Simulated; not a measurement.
**Collinear magnetic orders of GdSi2Rh2**

A self-consistent run ends on one state, which hangs on the start. Several orders of GdSi2Rh2 are therefore started and their energies compared.

Program: an electronic-structure code. Level of theory: PBE with U = 6 eV on Gd f; plane-wave spin-polarised DFT, collinear, default PAW files, self-consistent single point. Results are calculated unless marked as measured.

This is a report of a sequence of runs, with most program output left out.

In doubt: couplings from runs with rigid moments are approximate, which bears on exchange couplings and what follows from them.

## (1) The starting structure

It takes space group I4/mmm (No. 139, tetragonal). The conventional cell has a = 4.054 Å, b = 4.054 Å, c = 10.013 Å, α = 90.00°, β = 90.00°, γ = 90.00°. Nearest to Gd lie 10 Si at 3.12 to 3.77 Å and 8 Rh at 3.22 Å. Si has 4 Rh at 2.39 Å and 1 Si at 2.47 Å and 5 Gd at 3.12 to 3.77 Å nearest. Nearest to Rh lie 4 Si at 2.39 Å and 4 Rh at 2.87 Å and 4 Gd at 3.22 Å. Farther neighbours are not listed.

## (2) Run 1 (ferro +)

The density is converged from the given moments; the state reached depends on that start.

All moments start parallel, the simplest order.

input.yaml

```yaml
crystal:
  lattice:
    - [-2.02712119, 2.02712119, 5.00636848]
    - [2.02712119, -2.02712119, 5.00636848]
    - [2.02712119, 2.02712119, -5.00636848]
  atoms:
    - { symbol: Gd, position: [0.0, 0.0, 0.0], spin: 7.0 }
    - { symbol: Si, position: [0.62313372, 0.62313372, 0.0] }
    - { symbol: Si, position: [0.37686628, 0.37686628, 0.0] }
    - { symbol: Rh, position: [0.75, 0.25, 0.5] }
    - { symbol: Rh, position: [0.25, 0.75, 0.5] }
magnetization:
  spin_polarized: true
kpoints:
  mp_grid: { grid: [14, 14, 14] }
hamiltonian:
  xc: pbe
  hubbard: { sites: [{ species: Gd, l: f, u_eff: 6.0 }] }
scf:
  occupations: { method: fermi_dirac, width: 0.05 }
checkpoint:
  write: ground.run
  compress: false
  write_wavefunctions: false
  write_every: 100000
```

Run with:

```console
$ dft run input.yaml --threads 4 --pin off --max-ram 8192MiB --backend cpu --events-out ev --progress --plain --runs-dir out
```

Run time: 30 s. Hardware: 4 threads of Arm Neoverse V2, shared host; peak memory 1.6 GiB.

Site moment by atom:

```csv
atom,site moment (μB)
Gd1,7.09
Si2,0.00
Si3,0.00
Rh4,0.01
Rh5,0.01
```

The run ends ferromagnetic, with moments up to 7.09 μB.

## (3) Order 2, typed as antiferro q=(0,0,1/2) +−

Wavevectors q are in fractions of the reciprocal vectors of the first cell as typed.

Now an order with opposed moments, at the same cutoff and smearing.

This order needs a doubled cell of 10 atoms.

input.yaml, the sections that differ from step 2:

```yaml
crystal:
  lattice:
    - [-2.02712119, 2.02712119, 5.00636848]
    - [2.02712119, -2.02712119, 5.00636848]
    - [4.05424238, 4.05424238, -10.01273696]
  atoms:
    - { symbol: Gd, position: [0.0, 0.0, 0.0], spin: 7.0 }
    - { symbol: Gd, position: [0.0, 0.0, 0.5], spin: -7.0 }
    - { symbol: Si, position: [0.62313372, 0.62313372, 0.0] }
    - { symbol: Si, position: [0.62313372, 0.62313372, 0.5] }
    - { symbol: Si, position: [0.37686628, 0.37686628, 0.0] }
    - { symbol: Si, position: [0.37686628, 0.37686628, 0.5] }
    - { symbol: Rh, position: [0.75, 0.25, 0.25] }
    - { symbol: Rh, position: [0.75, 0.25, 0.75] }
    - { symbol: Rh, position: [0.25, 0.75, 0.25] }
    - { symbol: Rh, position: [0.25, 0.75, 0.75] }
kpoints:
  mp_grid: { grid: [14, 14, 7] }
output:
  write_density: true
  write_potential: true
  elf: true
  volumetric_format: npy
# magnetization, hamiltonian, scf, checkpoint: as in step 2
```

Elapsed: 93 s, on 4 threads; peak memory 4.4 GiB.

Site moment by atom:

```csv
atom,site moment (μB)
Gd1,7.11
Gd2,-7.11
Si3,0.00
Si4,0.00
Si5,0.00
Si6,0.00
Rh7,0.00
Rh8,0.00
Rh9,0.00
Rh10,0.00
```

The run ends antiferromagnetic, with moments up to 7.11 μB, 1.42 meV an atom below the first run in free energy.

## (4) Order 3, typed as antiferro q=(1/2,1/2,1/2) +−

A self-consistent run from these starting moments shows which magnetic state they lead to.

This order needs a doubled cell of 10 atoms.

This run holds the same structure in another cell (a 5.769 → 11.538 Å, b 5.769 → 10.013 Å, c 11.538 → 4.054 Å, α 138.9 → 90.0°, β 138.9 → 69.4°, γ 59.6 → 29.8°).

input.yaml, the sections that differ from step 3:

```yaml
crystal:
  lattice:
    - [-4.05424238, 4.05424238, 10.01273696]
    - [0.0, 0.0, 10.01273696]
    - [0.0, 4.05424238, 0.0]
  atoms:
    - { symbol: Gd, position: [0.0, 0.0, 0.0], spin: 7.0 }
    - { symbol: Gd, position: [0.5, 0.0, 0.0], spin: -7.0 }
    - { symbol: Si, position: [0.0, 0.62313372, 0.0] }
    - { symbol: Si, position: [0.5, 0.62313372, 0.0] }
    - { symbol: Si, position: [0.0, 0.37686628, 0.0] }
    - { symbol: Si, position: [0.5, 0.37686628, 0.0] }
    - { symbol: Rh, position: [0.0, 0.25, 0.5] }
    - { symbol: Rh, position: [0.5, 0.25, 0.5] }
    - { symbol: Rh, position: [0.5, 0.75, 0.5] }
    - { symbol: Rh, position: [0.0, 0.75, 0.5] }
kpoints:
  mp_grid: { grid: [7, 14, 14] }
# magnetization, hamiltonian, scf, checkpoint: as in step 3
# output: removed
```

It took 54 s on 4 threads; peak memory 3 GiB; 3.5 min of CPU time.

Site moment by atom:

```csv
atom,site moment (μB)
Gd1,7.12
Gd2,-7.12
Si3,0.00
Si4,0.00
Si5,0.00
Si6,0.00
Rh7,0.00
Rh8,0.00
Rh9,0.00
Rh10,0.00
```

The run ends antiferromagnetic, with moments up to 7.12 μB, 2.47 meV an atom below the first run in free energy.

## (5) Run 4 (antiferro q=(0,1/2,0) +−)

The cell is doubled to 10 atoms to hold this order.

This run holds the same structure in another cell (a 11.538 → 5.769 Å, b 10.013 → 11.538 Å, c 4.054 → 5.769 Å, α 90.0 → 138.9°, β 69.4 → 138.9°, γ 29.8 → 59.6°).

input.yaml, the sections that differ from step 4:

```yaml
crystal:
  lattice:
    - [-2.02712119, 2.02712119, 5.00636848]
    - [4.05424238, -4.05424238, 10.01273696]
    - [2.02712119, 2.02712119, -5.00636848]
  atoms:
    - { symbol: Gd, position: [0.0, 0.0, 0.0], spin: 7.0 }
    - { symbol: Gd, position: [0.0, 0.5, 0.0], spin: -7.0 }
    - { symbol: Si, position: [0.62313372, 0.31156686, 0.0] }
    - { symbol: Si, position: [0.62313372, 0.81156686, 0.0] }
    - { symbol: Si, position: [0.37686628, 0.18843314, 0.0] }
    - { symbol: Si, position: [0.37686628, 0.68843314, 0.0] }
    - { symbol: Rh, position: [0.75, 0.125, 0.5] }
    - { symbol: Rh, position: [0.75, 0.625, 0.5] }
    - { symbol: Rh, position: [0.25, 0.375, 0.5] }
    - { symbol: Rh, position: [0.25, 0.875, 0.5] }
kpoints:
  mp_grid: { grid: [14, 7, 14] }
# magnetization, hamiltonian, scf, checkpoint: as in step 4
```

Wall time 2.2 min (4 threads); peak memory 6 GiB; 8.8 min of CPU time.

The run ends antiferromagnetic, with moments up to 7.08 μB, 0.370 meV an atom above the first run in free energy.

## (6) Ranking

Lowest of the starts tried; no proof of the ground state. Ranking, by row:

```csv
typed order,final state,order kept,energy over the lowest (meV an atom),energy (meV a magnetic atom),largest moment (μB),net moment (μB a cell),atoms
"antiferro q=(1/2,1/2,1/2) +-",antiferromagnetic,yes,0,0,7.123,0,10
"antiferro q=(0,0,1/2) +-",antiferromagnetic,yes,1.053,5.263,7.111,0,10
ferro +,ferromagnetic,yes,2.47,12.35,7.094,7.239,5
"antiferro q=(0,1/2,0) +-",antiferromagnetic,yes,2.84,14.2,7.084,0,10
```

## (7) Do the couplings give these energies?

Couplings from a run on the lowest state (rigid moments), the nearest shells, then any above a tenth of the largest J:

```csv
pair,distance (Å),mean J (meV),range within the shell (meV)
Gd–Gd,4.05,-0.144,0
Gd–Gd,5.73,0.649,0
Gd–Gd,5.77,-0.463,0
Gd–Gd,8.11,0.188,0
Gd–Gd,8.13,-0.0399,0
Gd–Gd,9.07,0.00901,0
Gd–Gd,9.95,0.00803,0
Gd–Gd,10.01,0.0399,0
```

With E = −Σ J e·e over ordered pairs, summed pair by pair out to 11.48 Å, the orders cost (meV a magnetic atom):

```csv
typed order,self-consistent,from the couplings
"antiferro q=(1/2,1/2,1/2) +-",0.0,0.0
"antiferro q=(0,0,1/2) +-",5.3,3.1
ferro +,12.3,8.3
"antiferro q=(0,1/2,0) +-",14.2,9.0
```

## (8) What came out

| Item | Value |
| --- | --- |
| lowest state found | antiferromagnetic (typed antiferro q=(1/2,1/2,1/2) +−) |
| largest site moment in that state | 7.12 μB |
| net moment a cell in that state | 0 μB |
| next state | antiferromagnetic, 5.26 meV a magnetic atom higher |

Of the runs that finished, the antiferromagnetic state from the start «antiferro q=(1/2,1/2,1/2) +−» lies lowest, with moments up to 7.12 μB, 5.3 meV a magnetic atom below the next, another antiferromagnetic state. The moments on Gd change by no more than 1 % between the orders, so they keep their size. The couplings rank the orders as the self-consistent runs do; the largest miss is 5.23 meV, on an order at 14.2 meV.

Caveats: Only free energies at a smearing of 0.05 eV are compared; with states at the Fermi level the differences shift at zero width. Only 4 distinct collinear end states were compared; further patterns, canted and longer-period orders are not in the ranking. The cell is a computed entry of a database, at its computed volume; whether it is the phase that this substance takes at low temperature was not checked, so the results belong to this structure alone. The 4f shell is half filled, so it carries no orbital moment to first order.

[Logs and program files are shortened in this print: banners, set-up blocks, solver, clock and traceback lines can be left out without a mark of their own.]

[Logs are printed without paths, hosts, clocks, repeated set-up lines and the standing remarks that a program may print on its own settings, such as how far it seeks lower states.]

[Hosts, paths, dates, database ids (printed as entryN), source tags and the programs' standing remarks are cut or masked in the printed files.]

[Where a cell is said to come from a database of computed structures, the database is the Materials Project.]
